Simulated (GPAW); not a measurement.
# Dielectric function and optical constants of SnS2 (Berndtite-2T)

Wanted: where SnS2 (Berndtite-2T) starts to absorb, how strongly, and its refractive index. The cell comes from an older database entry, whose edges can differ from later determinations, mostly by under a per cent.

Main program and level: GPAW 26.7.0; DFT, PBE, plane-wave PAW (GPAW data sets), scalar-relativistic, RPA, optical limit.

The database entry behind the starting cell differs from later determinations by our own check (c about 0.5 % short), so it need not match the best structure at ambient conditions.

## (1) The structure

The structure is trigonal, space group P-3m1 (No. 164). The conventional cell has a = 3.639 Å, b = 3.639 Å, c = 5.868 Å, α = 90.00°, β = 90.00°, γ = 120.00°. Nearest to Sn lie 6 S at 2.56 Å. S has 3 Sn at 2.56 Å nearest. Farther neighbours and most contacts between anions are not listed.

Coordinates:

```cif
data_structure
_symmetry_space_group_name_H-M 'P 1'
_symmetry_Int_Tables_number 1
_cell_length_a 3.6390
_cell_length_b 3.6390
_cell_length_c 5.8680
_cell_angle_alpha 90.000
_cell_angle_beta 90.000
_cell_angle_gamma 120.000
_cell_volume 67.30
loop_
_atom_site_label
_atom_site_type_symbol
_atom_site_fract_x
_atom_site_fract_y
_atom_site_fract_z
_atom_site_occupancy
Sn1 Sn 0.00000 0.00000 0.00000 1
S2 S 0.66667 0.33333 0.75000 1
S3 S 0.33333 0.66667 0.25000 1
```

## (2) Ground state

First the ground state: is it a metal or has it a gap?

This step: DFT, PBE, plane-wave PAW (GPAW data sets), scalar-relativistic, ground state (GPAW 26.7.0).

Input file gs.py:

```python
from ase import Atoms
from ase.dft.bandgap import bandgap
from gpaw import GPAW, PW, FermiDirac

atoms = Atoms(['Sn', 'S', 'S'],
              cell=[[3.639000000000, 0.000000000000, 0.000000000000],
                    [-1.819500000000, 3.151466444400, 0.000000000000],
                    [0.000000000000, 0.000000000000, 5.868000000000]],
              scaled_positions=[[0.000000000000, 0.000000000000, 0.000000000000],
                                [0.666666666700, 0.333333333300, 0.750000000000],
                                [0.333333333300, 0.666666666700, 0.250000000000]],
              pbc=[True, True, True])
atoms.calc = GPAW(mode=PW(500), xc='PBE', kpts={'size': (9, 9, 4), 'gamma': True},
                  occupations=FermiDirac(0.05), maxiter=150, txt='gs.txt')
print('energy (eV)', atoms.get_potential_energy())
print('Fermi level (eV)', atoms.calc.get_fermi_level())
print('valence electrons', atoms.calc.get_number_of_electrons())
print('gap (eV)', bandgap(atoms.calc, output=None)[0])
print('direct gap (eV)', bandgap(atoms.calc, direct=True, output=None)[0])
atoms.calc.write('gs.gpw')
```

Command:

```bash
$ OMP_NUM_THREADS=1 python gs.py
```

Numbers of over 12 decimals in the logs are rounded to 6 here.

The program printed:

```text
__  _  _
 | _ |_)|_||  |
 |__||  | ||/\| - 26.7.0

Versions:
  Python: 3.12.14
  ASE:    3.29.0
  Numpy:  2.5.5
  Scipy:  1.18.1
  Libxc:  7.0.0

Input parameters:
  mode=PW(ecut=500.0),
  kpts=MonkhorstPack(size=(9, 9, 4), gamma=True),
  maxiter=150,
  occupations=Occupations(name='fermi-dirac', width=0.05, fixmagmom=False),
  xc=XC(name='PBE')

Diagonalizing LCAO Hamiltonian
Converting LCAO to pw mode

            S

         S

       Sn

Atoms  # Å, Bohr magnetons
|   | symbol |         x |        y |        z |    initial magnetic moments |
| 0 |     Sn |  0.000000 | 0.000000 | 0.000000 | ( 0.0000,  0.0000,  0.0000) |
| 1 |      S |  1.819500 | 1.050489 | 4.401000 | ( 0.0000,  0.0000,  0.0000) |
| 2 |      S | -0.000000 | 2.100978 | 1.467000 | ( 0.0000,  0.0000,  0.0000) |

Unit cell  # Å
| periodic |         x |        y |        z |  lengths |     angles |
|      yes |  3.639000 | 0.000000 | 0.000000 | 3.639000 |  90.000000 |
|      yes | -1.819500 | 3.151466 | 0.000000 | 3.639000 |  90.000000 |
|      yes |  0.000000 | 0.000000 | 5.868000 | 5.868000 | 120.000000 |

Number of symmetries: 12
Symmetry operations  # r_c * U_cc + t_c -> r_c
|    | kind |            matrix            |
|  0 |  σ   |  1, 1, 0,  0,-1, 0,  0, 0, 1 |
|  1 |  S6  |  1, 1, 0, -1, 0, 0,  0, 0,-1 |
|  2 |  E   |  1, 0, 0,  0, 1, 0,  0, 0, 1 |
|  3 |  C2  |  1, 0, 0, -1,-1, 0,  0, 0,-1 |
|  4 |  C2  |  0, 1, 0,  1, 0, 0,  0, 0,-1 |
|  5 |  C3  |  0, 1, 0, -1,-1, 0,  0, 0, 1 |
|  6 |  S6  |  0,-1, 0,  1, 1, 0,  0, 0,-1 |
|  7 |  σ   |  0,-1, 0, -1, 0, 0,  0, 0, 1 |
|  8 |  σ   | -1, 0, 0,  1, 1, 0,  0, 0, 1 |
|  9 |  i   | -1, 0, 0,  0,-1, 0,  0, 0,-1 |
| 10 |  C3  | -1,-1, 0,  1, 0, 0,  0, 0, 1 |
| 11 |  C2  | -1,-1, 0,  0, 1, 0,  0, 0,-1 |

BZ-sampling:
  Number of BZ points: 324
  Number of IBZ points: 43

  Monkhorst-Pack size: [9, 9, 4]
  Monkhorst-Pack shift: [0.0, 0.0, 0.125]

K-points  # in reciprocal-cell coordinates
|     |                                coordinates |     weight |
|   0 | (  0.00000000,   0.00000000,   0.00000000) | 0.00308642 |
|   1 | (  0.00000000,   0.00000000,   0.25000000) | 0.00617284 |
|   2 | (  0.00000000,   0.00000000,   0.50000000) | 0.00308642 |
|   3 | (  0.11111111,   0.00000000,  -0.25000000) | 0.01851852 |
|   4 | (  0.11111111,   0.00000000,   0.00000000) | 0.01851852 |
|   5 | (  0.11111111,   0.00000000,   0.25000000) | 0.01851852 |
|   6 | (  0.11111111,   0.00000000,   0.50000000) | 0.01851852 |
|   7 | (  0.22222222,  -0.11111111,   0.00000000) | 0.01851852 |
|   8 | (  0.22222222,  -0.11111111,   0.25000000) | 0.03703704 |
|   9 | (  0.22222222,  -0.11111111,   0.50000000) | 0.01851852 |
| ... |                                            |            |
|  42 | (  0.44444444,   0.44444444,   0.50000000) | 0.01851852 |

Plane wave coefficients: 1737
Cutoff: 500.0 eV

Spin-components: 1 (collinear spins)
Bands:           17
Projectors:      16
Spin-degeneracy: 2
Datatype:        complex128

Parallelization:
  kpt:    1
  domain: 1
  band:   1

Density:
  Valence electrons: 26.0
  Components: 1
  Grid points: [20 20 32]
  Charge: 0.0  # |e|

Potential:
  Grid points: [20 20 32]

species:
  Sn:
    name:    Tin
    id:
    Z:       50.0
    valence: 14
    core:    36
    charge:  0.0  # [|e|]
    compensation charges:
      type: gauss
      rc: 0.38  # [Å]
      lmax: 2
    cutoffs:
      filter: 2.23  # [Å]
      core: 2.35  # [Å]
    projectors
    | kind |    occ | energy [eV] | rcut [Å] |
    |   5s |  2.000 |     -10.538 |    1.201 |
    |   5p |  2.000 |      -3.696 |    1.270 |
    |   4d | 10.000 |     -25.845 |    1.185 |
    |    s |        |      16.674 |    1.201 |
    |    p |        |      23.515 |    1.270 |
    |    d |        |       1.367 |    1.185 |

    Using partial waves for Sn as LCAO basis

  S:
    name:    Sulfur
    id:
    Z:       16.0
    valence: 6
    core:    10
    charge:  0.0  # [|e|]
    compensation charges:
      type: gauss
      rc: 0.24  # [Å]
      lmax: 2
    cutoffs:
      filter: 1.77  # [Å]
      core: 1.66  # [Å]
    projectors
    | kind |    occ | energy [eV] | rcut [Å] |
    |   3s |  2.000 |     -17.254 |    0.974 |
    |   3p |  4.000 |      -7.008 |    0.979 |
    |    s |        |       9.957 |    0.974 |
    |    p |        |      20.203 |    0.979 |
    |    d |        |       0.000 |    0.900 |

    Using partial waves for S as LCAO basis

Reference energy: -189725.933102  # eV

eigensolver:
  PPCG
  Converge bands: occupied
  niter=2

density mixing:
  MSR1-Mixer
  Pratt-step length: 0.05
  Maximum mixing coefficient: 0.75
  Old densities: 10
  SVD Regularization: 0.005
  Good broyden scale: 1.0
  Trust region scale: 1.0
  Backstep threshold: 4.0
  History deletion threshold: 6.0
  Fourier metric: weight=20.0, sigma=0.015

occupation numbers:
  Fermi-Dirac:
    width: 0.0500  # eV

poisson solver:
  ecut: 4000.0  # eV

xc functional:
  name: PBE with 2 nearest neighbor stencil

convergence criteria:
- Maximum [total energy] change in last 3 cyles: 0.0005 eV / valence electron
- Maximum integral of absolute [dens]ity change: 0.0001 electrons / valence electron
- Maximum integral of absolute [eigenst]ate change: 4e-08 eV^2 / valence electron
maximum number of iterations: 150

SCF iterations
|iter     |      energy | eigst |  dens |
|iter:   1||  -13.764888 | +0.22 |       |
|iter:   2||  -13.681729 | -1.50 | -1.14 |
|iter:   3||  -13.361134 | -1.48 | -1.18 |
|iter:   4||  -13.327920 | -2.06 | -1.60 |
|iter:   5||  -13.327792 | -3.58 | -1.95 |
|iter:   6||  -13.327541c| -3.72 | -2.35 |
|iter:   7||  -13.327549c| -5.37 | -3.33 |
|iter:   8||  -13.327551c| -6.51 | -3.90 |
|iter:   9||  -13.327552c| -7.50c| -4.46c|

Converged in 9 steps
SCF loop duration: 16.991 s (1.888 s/step)
Energy contributions relative to reference atoms: (reference = -189725.933102)

Energy contributions:
  Kinetic:          24.286752
  Coulomb:         -21.885612
  Zero:              0.053453
  External:          0.000000
  Xc:              -15.782144
  Entropy:          -0.000000
  Spinorbit:         0.000000
  ----------------------------
  Free energy:     -13.327552
  Extrapolated:    -13.327552

dipole moment: (-6.043673, -10.467948, -19.491218)  # |e|*Ang

Fermi level: 5.528
Eigenvalues  # (at kpt = [0.000, 0.000, 0.000])
| band index |      eig [eV] | occ [0-2] |
|          0 |       -16.175 |     2.000 |
|        ... |               |           |
|          5 |        -9.092 |     2.000 |
|          6 |        -7.008 |     2.000 |
|          7 |        -0.872 |     2.000 |
|          8 |         4.124 |     2.000 |
|          9 |         4.124 |     2.000 |
|         10 |         4.407 |     2.000 |
|         11 |         4.407 |     2.000 |
|         12 |         4.784 |     2.000 |
|         13 |         6.765 |     0.000 |
|         14 |         8.427 |     0.000 |
|         15 |        10.214 |     0.000 |
|         16 |        10.214 |     0.000 |

Gap: 1.455 eV
Transition (v -> c):
  (s=0, k=0, n=12, [0.00, 0.00, 0.00]) -> (s=0, k=32, n=13, [0.44, 0.00, -0.25])
Direct/indirect transitions are different
Direct gap: 1.930 eV
Transition at: (s=0, k=32, n=12, [0.44, 0.00, -0.25])

--- standard output ---
energy (eV) -13.327552
Fermi level (eV) 5.527875
valence electrons 26.0
gap (eV) 1.454513
direct gap (eV) 1.930103
```

It took 19 s on 1 thread of Arm Neoverse V1, shared host; peak memory 0.17 GiB.

This step gave:

| Property | Result |
| --- | --- |
| energy | -13.33 eV |
| Fermi energy | 5.528 eV |
| gap on the k-mesh | 1.455 eV |
| direct gap on the mesh | 1.930 eV |
| electrons | 26 |

There is a gap, 1.45 eV on this mesh (points off the mesh can give less), so no carriers' term is needed.

## (3) Bands for the response

The response needs many more empty bands than the density does.

This step: DFT, PBE, plane-wave PAW (GPAW data sets), scalar-relativistic, bands at fixed density (GPAW 26.7.0).

Input file nscf.py:

```python
from ase.dft.bandgap import bandgap
from gpaw import GPAW, FermiDirac

calc = GPAW('gs.gpw').fixed_density(kpts={'size': (12, 12, 5), 'gamma': True}, nbands=51, convergence={'bands': 45},
                                    occupations=FermiDirac(0.001), txt='nscf.txt')
print('gap (eV)', bandgap(calc, output=None)[0])
print('direct gap (eV)', bandgap(calc, direct=True, output=None)[0])
print('top band over the Fermi level (eV)', min(calc.get_eigenvalues(kpt=k)[44] for k in range(len(calc.get_ibz_k_points()))) - calc.get_fermi_level())
calc.write('full.gpw', mode='all')
```

Command:

```bash
$ OMP_NUM_THREADS=1 python nscf.py
```

The program printed:

```text
Diagonalizing LCAO Hamiltonian
Converting LCAO to pw mode
convergence criteria:
- Maximum integral of absolute [eigenst]ate change: 4e-08 eV^2 / valence electron
maximum number of iterations: 150

SCF iterations
|iter     |      energy | eigst |  dens |
|iter:   1||             | +3.60 |       |
|iter:   2||             | +2.27 |       |
|iter:   3||             | +1.32 |       |
|iter:   4||             | +0.23 |       |
|iter:   5||             | -0.73 |       |
|iter:   6||             | -1.67 |       |
|iter:   7||             | -2.50 |       |
|iter:   8||             | -3.41 |       |
|iter:   9||             | -4.23 |       |
|iter:  10||             | -5.13 |       |
|iter:  11||             | -5.93 |       |
|iter:  12||             | -6.77 |       |
|iter:  13||             | -7.33 |       |
|iter:  14||             | -7.75c|       |
SCF steps: 14
  __  _  _
 | _ |_)|_||  |
 |__||  | ||/\| - 26.7.0

Versions:
  Python: 3.12.14
  ASE:    3.29.0
  Numpy:  2.5.5
  Scipy:  1.18.1
  Libxc:  7.0.0

Input parameters:
  mode=PW(ecut=500.0),
  convergence={'bands': 45},
  gpts=array([20, 20, 32]),
  kpts=MonkhorstPack(size=(12, 12, 5), gamma=True),
  maxiter=150,
  nbands=51,
  occupations=Occupations(name='fermi-dirac', width=0.001, fixmagmom=False),
  parallel={},
  xc=XC(name='PBE')

--- standard output ---
gap (eV) 1.465566
direct gap (eV) 1.958815
top band over the Fermi level (eV) 27.745782
```

Elapsed: 2.5 min, on 1 thread; peak memory 0.3 GiB.

Numbers from this step:

| Item | Value |
| --- | --- |
| gap on the k-mesh | 1.466 eV |
| direct gap on the mesh | 1.959 eV |

[end of part 1 of 2]

[Machine, clock and banner lines and Python warnings are left out of the logs.]

[Logs are printed without paths, hosts, clocks, repeated set-up lines and the standing remarks that a program may print on its own settings, such as how far it seeks lower states.]

[Hosts, paths, dates, database ids (printed as entryN), source tags and the programs' standing remarks are cut or masked in the printed files.]
